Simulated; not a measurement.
**Collinear magnetic orders of LaCuNi4**

Aim: find out whether LaCuNi4 carries moments, and which collinear order costs least.

Method: PBE; plane-wave spin-polarised DFT, collinear, default PAW files, self-consistent single point.

## Step 1: Set-up

Symmetry: P-6m2, No. 187, hexagonal system. The conventional cell has a = 4.992 Å, b = 4.992 Å, c = 3.940 Å, α = 90.00°, β = 90.00°, γ = 120.00°. Nearest to La lie 3 Cu at 2.88 Å and 15 Ni at 2.88 to 3.18 Å. Nearest to Cu lie 9 Ni at 2.45 to 2.88 Å and 3 La at 2.88 Å. Ni has 6 Ni at 2.44 Å and 3 Cu at 2.88 Å and 3 La at 2.88 Å nearest. Ni has 6 Ni at 2.44 to 2.51 Å and 2 Cu at 2.45 Å and 4 La at 3.18 Å nearest. Farther neighbours are not listed.

## Step 2: Run 1 (ferro ++++)

The first start has every moment pointing the same way.

input.yaml

```yaml
crystal:
  lattice:
    - [4.9923574773, 0.0, 0.0]
    - [-2.4961787386, 4.3235084001, 0.0]
    - [0.0, 0.0, 3.93971824]
  atoms:
    - { symbol: La, position: [0.66666667, 0.33333333, 0.0] }
    - { symbol: Cu, position: [0.0, 0.0, 0.0] }
    - { symbol: Ni, position: [0.33333333, 0.66666667, 0.0], spin: 1.0 }
    - { symbol: Ni, position: [0.66471697, 0.83235848, 0.5], spin: 1.0 }
    - { symbol: Ni, position: [0.16764152, 0.83235848, 0.5], spin: 1.0 }
    - { symbol: Ni, position: [0.16764152, 0.33528303, 0.5], spin: 1.0 }
magnetization:
  spin_polarized: true
kpoints:
  mp_grid: { grid: [8, 8, 8] }
hamiltonian:
  xc: pbe
scf:
  occupations: { method: fermi_dirac, width: 0.15 }
checkpoint:
  write: ground.run
  compress: false
  write_wavefunctions: false
  write_every: 100000
output:
  write_density: true
  write_potential: true
  elf: true
  volumetric_format: npy
```

Command:

```
$ dft run input.yaml --threads 4 --pin off --max-ram 8192MiB --backend cpu --events-out ev --progress --plain --runs-dir out
```

Numbers of over 12 decimals in the logs are rounded to 6 here.

The log of the run:

```text
band count auto-derived: 67 (N_el = 102.0; filled up to band 51; 64 by the electrons, moments and atoms)
Engine: dft, aarch64-unknown-linux-gnu
Pseudopotentials: kind: paw
Pseudopotential: La, paw, valence charge 11, recommended cutoff 420 eV (normal), La.paw
Pseudopotential: Cu, paw, valence charge 19, recommended cutoff 420 eV (normal), Cu.paw
Pseudopotential: Ni, paw, valence charge 18, recommended cutoff 420 eV (normal), Ni.paw
Functional definition: PBE
  parameter kappa = 0.804
  parameter beta = 0.066725
  exchange = pbe_x(kappa = kappa, mu = beta*pi^2/3)
  correlation = pbe_c(beta = beta)
Crystal: 6 atoms, lattice volume = 85.037 Å³
Basis set: ecut = 420 eV, 1675 PW (Γ)
Bands: 67, of which v1, the nominal top of the filled ones, is band 51 counted from 1 (50 counted from 0)
Symmetry: 12 space group operations
Space group: P-6m2 (ITA 187), of the structure as read, at distance tolerance 4.4e-5 Å
Magnetic group: BNS 187.209 (UNI 1439), of the structure as read, at distance tolerance 4.4e-5 Å
k-points: 50 of 512 (time reversal used)
Non-local potential: La, projectors of the file, l = 0: 3, l = 1: 2, l = 2: 2, l = 3: 3
Non-local potential: Cu, projectors of the file, l = 0: 3, l = 1: 2, l = 2: 3, l = 3: 1
Non-local potential: Ni, projectors of the file, l = 0: 3, l = 1: 2, l = 2: 3, l = 3: 1
PAW form: soft (Blöchl's): semilocal exchange-correlation on the pseudo side does not see the compensation charge
PAW one-centre angular grid: La, 590 points (default); XC on 64 Gauss nodes
PAW one-centre angular grid: Cu, 590 points (default); XC on 64 Gauss nodes
PAW one-centre angular grid: Ni, 590 points (default); XC on 64 Gauss nodes
Initial density: superposition of atomic densities (chi_scale 0.1, normalization cell, long waves kept (reshape's long-wave potential 0.00 eV rms))
Starting moments: Σ|m| = 4 μB on 4 of 6 sites
Initial wavefunctions: pseudopotential atomic-orbital guess
Functional: x = pbe(κ = 0.804, μ = 0.219515), c = pbe(β = 0.066725)
SCF iter   1: F=—  HF=-36244.441012 eV  |F-HF|=—  |Δ(HF+E_count)|=         —  Δρ=3.38e-1 (↑3.38e-1 ↓3.21e-1)  dr2=3.34e2  dr2_m=3.69e0  M=0.973 μB ∫|m|=1.338 μB  β_m=0.30  ethr=3.10e-3  ⟨swp⟩=5.1  Hψ=19985  notcnv=0
Mixer restart at iter 1: flushing history
preconditioner: auto → Kerker (q_TF=auto, 2.812 Å⁻¹)  [metal: Δε(μ)=0.001 eV  Ē_g=5.800 eV  σ=0.150 eV  W_gap=0.00  n_scr=26 (ndim 8)  ℏωp=31.2 eV  f_vac=0.000  D(μ)=11.54/eV (n_scr^D=150)]
spin=Collinear: Kerker preconditioning applied to the charge; magnetization (m = ρ↑ − ρ↓) channel mixes plain (no charge-response kernel on spin).
SCF iter   2: F=—  HF=-36249.872580 eV  |F-HF|=—  |Δ(HF+E_count)|=    5.43e0  Δρ=1.52e-1 (↑1.52e-1 ↓1.48e-1)  dr2=3.71e1  dr2_m=1.04e0  M=1.366 μB ∫|m|=1.737 μB  β_m=0.26  ethr=3.10e-3  ⟨swp⟩=4.2  Hψ=25345  notcnv=0
SCF iter   3: F=—  HF=-36235.466156 eV  |F-HF|=—  |Δ(HF+E_count)|=    1.44e1  Δρ=8.40e-2 (↑8.20e-2 ↓8.40e-2)  dr2=1.02e1  dr2_m=1.02e0  M=1.173 μB ∫|m|=1.535 μB  β_m=0.47  ethr=3.10e-3  ⟨swp⟩=3.2  Hψ=18552  notcnv=0  defer=171
SCF iter   4: F=—  HF=-36234.536820 eV  |F-HF|=—  |Δ(HF+E_count)|=   9.29e-1  Δρ=4.32e-2 (↑1.97e-2 ↓4.32e-2)  dr2=9.81e-1  dr2_m=6.70e-1  M=0.766 μB ∫|m|=1.083 μB  β_m=0.73  ethr=3.10e-3  ⟨swp⟩=3.7  Hψ=17134  notcnv=0  defer=191
SCF iter   5: F=—  HF=-36236.105816 eV  |F-HF|=—  |Δ(HF+E_count)|=    1.57e0  Δρ=2.84e-2 (↑2.79e-2 ↓2.84e-2)  dr2=1.38e0  dr2_m=1.74e-1  M=0.386 μB ∫|m|=0.628 μB  β_m=0.87  ethr=9.62e-4  ⟨swp⟩=3.3  Hψ=13285  notcnv=0  defer=192
SCF iter   6: F=—  HF=-36236.188900 eV  |F-HF|=—  |Δ(HF+E_count)|=   8.31e-2  Δρ=2.43e-2 (↑2.00e-2 ↓2.43e-2)  dr2=1.29e0  dr2_m=5.90e-3  M=0.094 μB ∫|m|=0.197 μB  β_m=0.75  ethr=9.62e-4  ⟨swp⟩=3.8  Hψ=12216  notcnv=0  defer=21
SCF iter   7: F=—  HF=-36235.993414 eV  |F-HF|=—  |Δ(HF+E_count)|=   1.95e-1  Δρ=1.99e-2 (↑1.99e-2 ↓1.93e-2)  dr2=8.62e-1  dr2_m=4.00e-4  M=0.055 μB ∫|m|=0.116 μB  β_m=0.60  ethr=9.62e-4  ⟨swp⟩=2.6  Hψ=12195  notcnv=0  defer=10
SCF iter   8: F=—  HF=-36235.951261 eV  |F-HF|=—  |Δ(HF+E_count)|=   4.22e-2  Δρ=1.01e-2 (↑1.01e-2 ↓9.72e-3)  dr2=2.78e-1  dr2_m=5.06e-4  M=0.056 μB ∫|m|=0.112 μB  β_m=0.80  ethr=8.45e-4  ⟨swp⟩=2.4  Hψ=9727  notcnv=0  defer=1
SCF iter   9: F=—  HF=-36235.965857 eV  |F-HF|=—  |Δ(HF+E_count)|=   1.46e-2  Δρ=7.73e-3 (↑7.48e-3 ↓7.73e-3)  dr2=1.31e-1  dr2_m=9.80e-4  M=0.036 μB ∫|m|=0.071 μB  β_m=0.58  ethr=2.72e-4  ⟨swp⟩=2.1  Hψ=10473  notcnv=0
[...]
SCF iter  11: F=—  HF=-36235.944527 eV  |F-HF|=—  |Δ(HF+E_count)|=   7.21e-4  Δρ=6.16e-4 (↑6.16e-4 ↓2.74e-4)  dr2=3.98e-4  dr2_m=1.19e-4  M=0.018 μB ∫|m|=0.034 μB  β_m=0.86  ethr=3.09e-6  ⟨swp⟩=2.0  Hψ=10790  notcnv=0
SCF iter  12: F=—  HF=-36235.944757 eV  |F-HF|=—  |Δ(HF+E_count)|=   2.30e-4  Δρ=5.10e-4 (↑5.10e-4 ↓3.75e-4)  dr2=5.66e-4  dr2_m=4.44e-6  M=0.004 μB ∫|m|=0.008 μB  β_m=0.93  ethr=3.90e-7  ⟨swp⟩=2.0  Hψ=10693  notcnv=0
SCF iter  13: F=—  HF=-36235.944759 eV  |F-HF|=—  |Δ(HF+E_count)|=   2.48e-6  Δρ=2.08e-4 (↑2.08e-4 ↓1.72e-4)  dr2=1.04e-4  dr2_m=6.42e-7  M=0.002 μB ∫|m|=0.003 μB  β_m=0.96  ethr=3.90e-7  ⟨swp⟩=1.8  Hψ=7999  notcnv=0
SCF iter  14: F=—  HF=-36235.944750 eV  |F-HF|=—  |Δ(HF+E_count)|=   9.04e-6  Δρ=6.78e-5 (↑5.73e-5 ↓6.78e-5)  dr2=9.05e-6  dr2_m=1.13e-7  M=0.001 μB ∫|m|=0.001 μB  β_m=0.98  ethr=1.02e-7  ⟨swp⟩=2.0  Hψ=9113  notcnv=0
SCF iter  15: F=—  HF=-36235.944750 eV  |F-HF|=—  |Δ(HF+E_count)|=   2.91e-7  Δρ=4.03e-5 (↑4.03e-5 ↓3.26e-5)  dr2=3.47e-6  dr2_m=2.84e-8  M=0.000 μB ∫|m|=0.001 μB  β_m=0.99  ethr=8.87e-9  ⟨swp⟩=2.0  Hψ=9139  notcnv=0
SCF iter  16: F=—  HF=-36235.944750 eV  |F-HF|=—  |Δ(HF+E_count)|=   2.02e-7  Δρ=2.29e-5 (↑2.29e-5 ↓2.24e-5)  dr2=1.31e-6  dr2_m=1.64e-10  M=-0.000 μB ∫|m|=0.000 μB  β_m=0.74  ethr=3.41e-9  ⟨swp⟩=2.0  Hψ=9200  notcnv=0
SCF iter  17: F=—  HF=-36235.944750 eV  |F-HF|=—  |Δ(HF+E_count)|=   1.80e-7  Δρ=4.70e-6 (↑4.70e-6 ↓4.53e-6)  dr2=5.97e-8  dr2_m=2.02e-11  M=0.000 μB ∫|m|=0.000 μB  β_m=0.68  ethr=1.28e-9  ⟨swp⟩=2.0  Hψ=8667  notcnv=0
SCF iter  18: F=—  HF=-36235.944750 eV  |F-HF|=—  |Δ(HF+E_count)|=   2.07e-9  Δρ=3.35e-6 (↑3.20e-6 ↓3.35e-6)  dr2=2.37e-8  dr2_m=2.94e-10  M=0.000 μB ∫|m|=0.000 μB  β_m=0.84  ethr=5.85e-11  ⟨swp⟩=2.0  Hψ=10058  notcnv=0
SCF iter  19: F=—  HF=-36235.944750 eV  |F-HF|=—  |Δ(HF+E_count)|=   3.20e-9  Δρ=1.35e-6 (↑1.25e-6 ↓1.35e-6)  dr2=5.55e-9  dr2_m=2.09e-11  M=0.000 μB ∫|m|=0.000 μB  β_m=0.79  ethr=2.33e-11  ⟨swp⟩=2.0  Hψ=9187  notcnv=0
SCF iter  20: F=-36235.944750 eV  HF=-36235.944750 eV  |F-HF|=1.53e-9  |Δ(HF+E_count)|=  1.60e-10  Δρ=8.67e-7 (↑8.53e-7 ↓8.67e-7)  dr2=1.86e-9  dr2_m=4.24e-13  M=0.000 μB ∫|m|=0.000 μB  ethr=5.44e-12  ⟨swp⟩=2.0  Hψ=18034  notcnv=0
SCF 1 converged in 20 iterations: F = -36235.944750 eV  dr2 = 1.86e-9
  greatest PAW one-centre occupation: 1.001 electrons in one spin orbital (limit 2), on the Ni atom at site 2 (counted from 0), in its partial waves of l = 1
WARN: the starting moments were not kept: the SCF closed with an absolute magnetisation of 8.7e-7 μB, where they sum to 4 μB in size (4 sites). That is at most 0.1 of that sum. Measured as dr2_m measures the in/out step, that magnetisation stands 6.2e-14 eV from none, at or under the dr2_threshold of 1.0e-7 eV: it is no larger than a step whose dr2_m would equal this threshold. The system may hold no moment; this SCF [...]
SCF converged after 20 iterations
Magnetization: 0.0000 μB (51.0000 up, 51.0000 down)
Absolute magnetization: 0.0000 μB (∫|ρ↑−ρ↓|, with the PAW one-centre terms)
Spin contamination: 0.0000 ħ² per cell (⟨S²⟩ above its minimum at these occupations)
Per-site moments (μB) at R_I (Å): [(5.213665283348311e-8, 1.188965), (-5.29803535395547e-8, 1.008871), (8.586103145560232e-8, 1.004765), (3.709333225282939e-8, 1.004765), (3.7093332190294885e-8, 1.004765), (3.709333217946005e-8, 1.004765)]
Free energy (F): -36235.944750 eV
Harris-Foulkes:  -36235.944750 eV  (|F-HF|=1.53e-9)
Internal energy: -36235.523941 eV  (E = F + TS)
E sigma→0 (E₀):  -36235.734345 eV
Entropy (-TS):   -0.420809 eV (-70.135 meV/atom)
Fermi energy:    16.352707 eV
--- Per-component energies (eV) ---
  E_band       = -1599.795572
  E_kinetic    = 1630.713927
  E_local      = -21895.383242  (includes V_loc(G=0)·N_el)
  E_nonlocal   = 3028.834720
  E_hartree    = 9480.594800
  E_xc         = -570.385362
  E_vxc        = -703.547923  (∫ρ·V_xc dr)
  E_paw        = -13600.934588  (= ΣΔE_a)
  E_vpaw       = -2621.599552  (= ΣTr[D̂ρ^β])
  E_aug_tail   = 0.002363  (compensation charges beyond the density's cutoff)
  E_ewald      = -14308.966558
  E_smearing   = -0.420809  (= −TS)
  E_closure    = 0.000000  (closes the sum)
  Σ components = -36235.944750   (vs F -36235.944750, Δ=0.00e0)
--- Band table (eV; the first three rows and the last of 100) ---
  k-point 0 ↑: bands = [... 47 lower, 16.2247, 16.2247, 16.4295, 16.4681, 17.6152, 17.6152, 17.6786, 18.2406, ... 12 higher]
  k-point 1 ↑: bands = [... 47 lower, 16.0781, 16.0781, 16.4491, 16.4681, 16.9010, 17.5123, 17.5123, 18.2025, ... 12 higher]
  k-point 2 ↑: bands = [... 47 lower, 15.6725, 15.7389, 15.7389, 16.4683, 16.5666, 17.1864, 17.1864, 17.6021, ... 12 higher]
  k-point 49 ↓: bands = [... 47 lower, 15.3616, 15.5933, 15.8201, 16.1414, 16.6608, 16.7711, 17.4382, 18.3415, ... 12 higher]
```

The job ended after 44 s (4 threads of Arm Neoverse V1, shared host; peak memory 0.74 GiB).

Reading the cycles: dr2 is the Hartree energy of the density residual (eV), the measure of convergence; HF is the Harris–Foulkes estimate of the energy, which meets the free energy F at convergence.

The site moment vanishes on all atoms.

The run ends non-magnetic by the rule used here (no moment over 0.15 μB; the largest is 0.000).

Valence density in the ab plane at fractional z = 0.000, with atoms of La and Cu and Ni within 0.2 Å of it. It is the smooth field of the valence electrons, not physical close to the nuclei.

Ten steps, logarithmic in the rise over the least value, from '0' (0 e/Å³) to '9' (54 e/Å³), each cell a mean:
```
84100000000158
41000110000145
00003542000011
00037862000000
00269951000000
00267620001100
00233200112210
00010001222220
00000002222210
00000012222210
00000012222100
33200012221001
76300001100014
97300000000048
```
Columns run along a (5.0 Å), rows up along b (5.0 Å). Atoms in or near the plane, at fractional coordinates: La at (0.67, 0.33), Cu at (0.00, 0.00), Ni at (0.33, 0.67).

ELF in the ab plane at fractional z = 0.000, with atoms of La and Cu and Ni within 0.2 Å of it. It is the smooth field of the valence electrons, not physical close to the nuclei.

Ten even steps from '0' (0.05) to '9' (0.88), each cell a mean:
```
62122111121137
21221221121123
12212332122111
22124532121111
12237632111111
11245321135642
11222212589983
11111115876884
12222148601782
12221178304851
11111288668621
22111279986211
54211146641112
95211111111126
```
Columns run along a (5.0 Å), rows up along b (5.0 Å). Atoms in or near the plane, at fractional coordinates: La at (0.67, 0.33), Cu at (0.00, 0.00), Ni at (0.33, 0.67).

## Step 3: Order 2, typed as ferri +−−−

Now an order with opposed moments, at the same cutoff and smearing.

input.yaml, the sections that differ from step 2:

```yaml
crystal:
  lattice:
    - [4.9923574773, 0.0, 0.0]
    - [-2.4961787386, 4.3235084001, 0.0]
    - [0.0, 0.0, 3.93971824]
  atoms:
    - { symbol: La, position: [0.66666667, 0.33333333, 0.0] }
    - { symbol: Cu, position: [0.0, 0.0, 0.0] }
    - { symbol: Ni, position: [0.33333333, 0.66666667, 0.0], spin: 1.0 }
    - { symbol: Ni, position: [0.66471697, 0.83235848, 0.5], spin: -1.0 }
    - { symbol: Ni, position: [0.16764152, 0.83235848, 0.5], spin: -1.0 }
    - { symbol: Ni, position: [0.16764152, 0.33528303, 0.5], spin: -1.0 }
# magnetization, kpoints, hamiltonian, scf, checkpoint: as in step 2
# output: removed
```

The log of the run:

```text
[...]
Crystal: 6 atoms, lattice volume = 85.037 Å³
Basis set: ecut = 420 eV, 1675 PW (Γ)
Bands: 67, of which v1, the nominal top of the filled ones, is band 51 counted from 1 (50 counted from 0)
[... 1 set-up line as in the run before ...]
[...]
k-points: 50 of 512 (time reversal used)
[...]
Starting moments: Σ|m| = 4 μB on 4 of 6 sites
[...]
SCF iter   1: F=—  HF=-36244.476148 eV  |F-HF|=—  |Δ(HF+E_count)|=         —  Δρ=3.36e-1 (↑3.26e-1 ↓3.36e-1)  dr2=3.33e2  dr2_m=4.20e0  M=-0.552 μB ∫|m|=1.109 μB  β_m=0.30  ethr=3.10e-3  ⟨swp⟩=5.0  Hψ=20199  notcnv=0
[...]
SCF iter  19: F=-36235.944750 eV  HF=-36235.944750 eV  |F-HF|=6.26e-8  |Δ(HF+E_count)|=   1.31e-8  Δρ=4.37e-6 (↑4.25e-6 ↓4.37e-6)  dr2=6.47e-8  dr2_m=7.67e-12  M=-0.000 μB ∫|m|=0.000 μB  ethr=6.61e-11  ⟨swp⟩=1.7  Hψ=17970  notcnv=0
SCF 1 converged in 19 iterations: F = -36235.944750 eV  dr2 = 6.47e-8
[...]
SCF converged after 19 iterations
Magnetization: -0.0000 μB (51.0000 up, 51.0000 down)
Absolute magnetization: 0.0000 μB (∫|ρ↑−ρ↓|, with the PAW one-centre terms)
[...]
Per-site moments (μB) at R_I (Å): [(4.0131842373814034e-7, 1.188965), (-1.7469391220052064e-7, 1.008871), (-1.8758517670681353e-6, 1.004765), (-3.295879985223259e-6, 1.004765), (-3.295879984786298e-6, 1.004765), (-3.2958799843970635e-6, 1.004765)]
Free energy (F): -36235.944750 eV
[...]
Internal energy: -36235.523942 eV  (E = F + TS)
E sigma→0 (E₀):  -36235.734346 eV
Entropy (-TS):   -0.420807 eV (-70.135 meV/atom)
Fermi energy:    16.352711 eV
[...]
--- Band table (eV; the first three rows and the last of 100) ---
  k-point 0 ↑: bands = [... 47 lower, 16.2247, 16.2247, 16.4295, 16.4681, 17.6153, 17.6153, 17.6786, 18.2406, ... 12 higher]
  k-point 1 ↑: bands = [... 47 lower, 16.0781, 16.0781, 16.4491, 16.4682, 16.9010, 17.5123, 17.5123, 18.2025, ... 12 higher]
  k-point 2 ↑: bands = [... 47 lower, 15.6725, 15.7389, 15.7389, 16.4683, 16.5666, 17.1864, 17.1864, 17.6021, ... 12 higher]
  k-point 49 ↓: bands = [... 47 lower, 15.3617, 15.5933, 15.8201, 16.1414, 16.6608, 16.7711, 17.4382, 18.3415, ... 12 higher]
```

It took 1.8 min on 4 threads; peak memory 0.91 GiB; 7.1 min of CPU time.

The site moment vanishes on all atoms.

The run ends non-magnetic by the rule used here (no moment over 0.15 μB; the largest is 0.000).

## Step 4: What came out

| Item | Value |
| --- | --- |
| lowest state found | non-magnetic |
| starts that kept a moment | 0 of 2 |

None of the 2 starts keeps a moment, so these runs find no magnetism at this level; orders in larger cells may still exist. The runs' energies spread over under 0.001 meV an atom.

What this leaves open: Only free energies at a smearing of 0.15 eV are compared; with states at the Fermi level the differences shift at zero width. Only 1 distinct collinear end states were compared; further patterns, canted and longer-period orders are not in the ranking. The cell is a computed entry of a database, at its computed volume; whether it is the phase that this substance takes at low temperature was not checked, so the results belong to this structure alone.

[Logs and program files are shortened in this print: banners, set-up blocks, solver, clock and traceback lines can be left out without a mark of their own.]

[Logs are printed without paths, hosts, clocks, repeated set-up lines and the standing remarks that a program may print on its own settings, such as how far it seeks lower states.]

[Hosts, paths, dates, database ids (printed as entryN), source tags and the programs' standing remarks are cut or masked in the printed files.]

[Where a cell is said to come from a database of computed structures, the database is the Materials Project.]
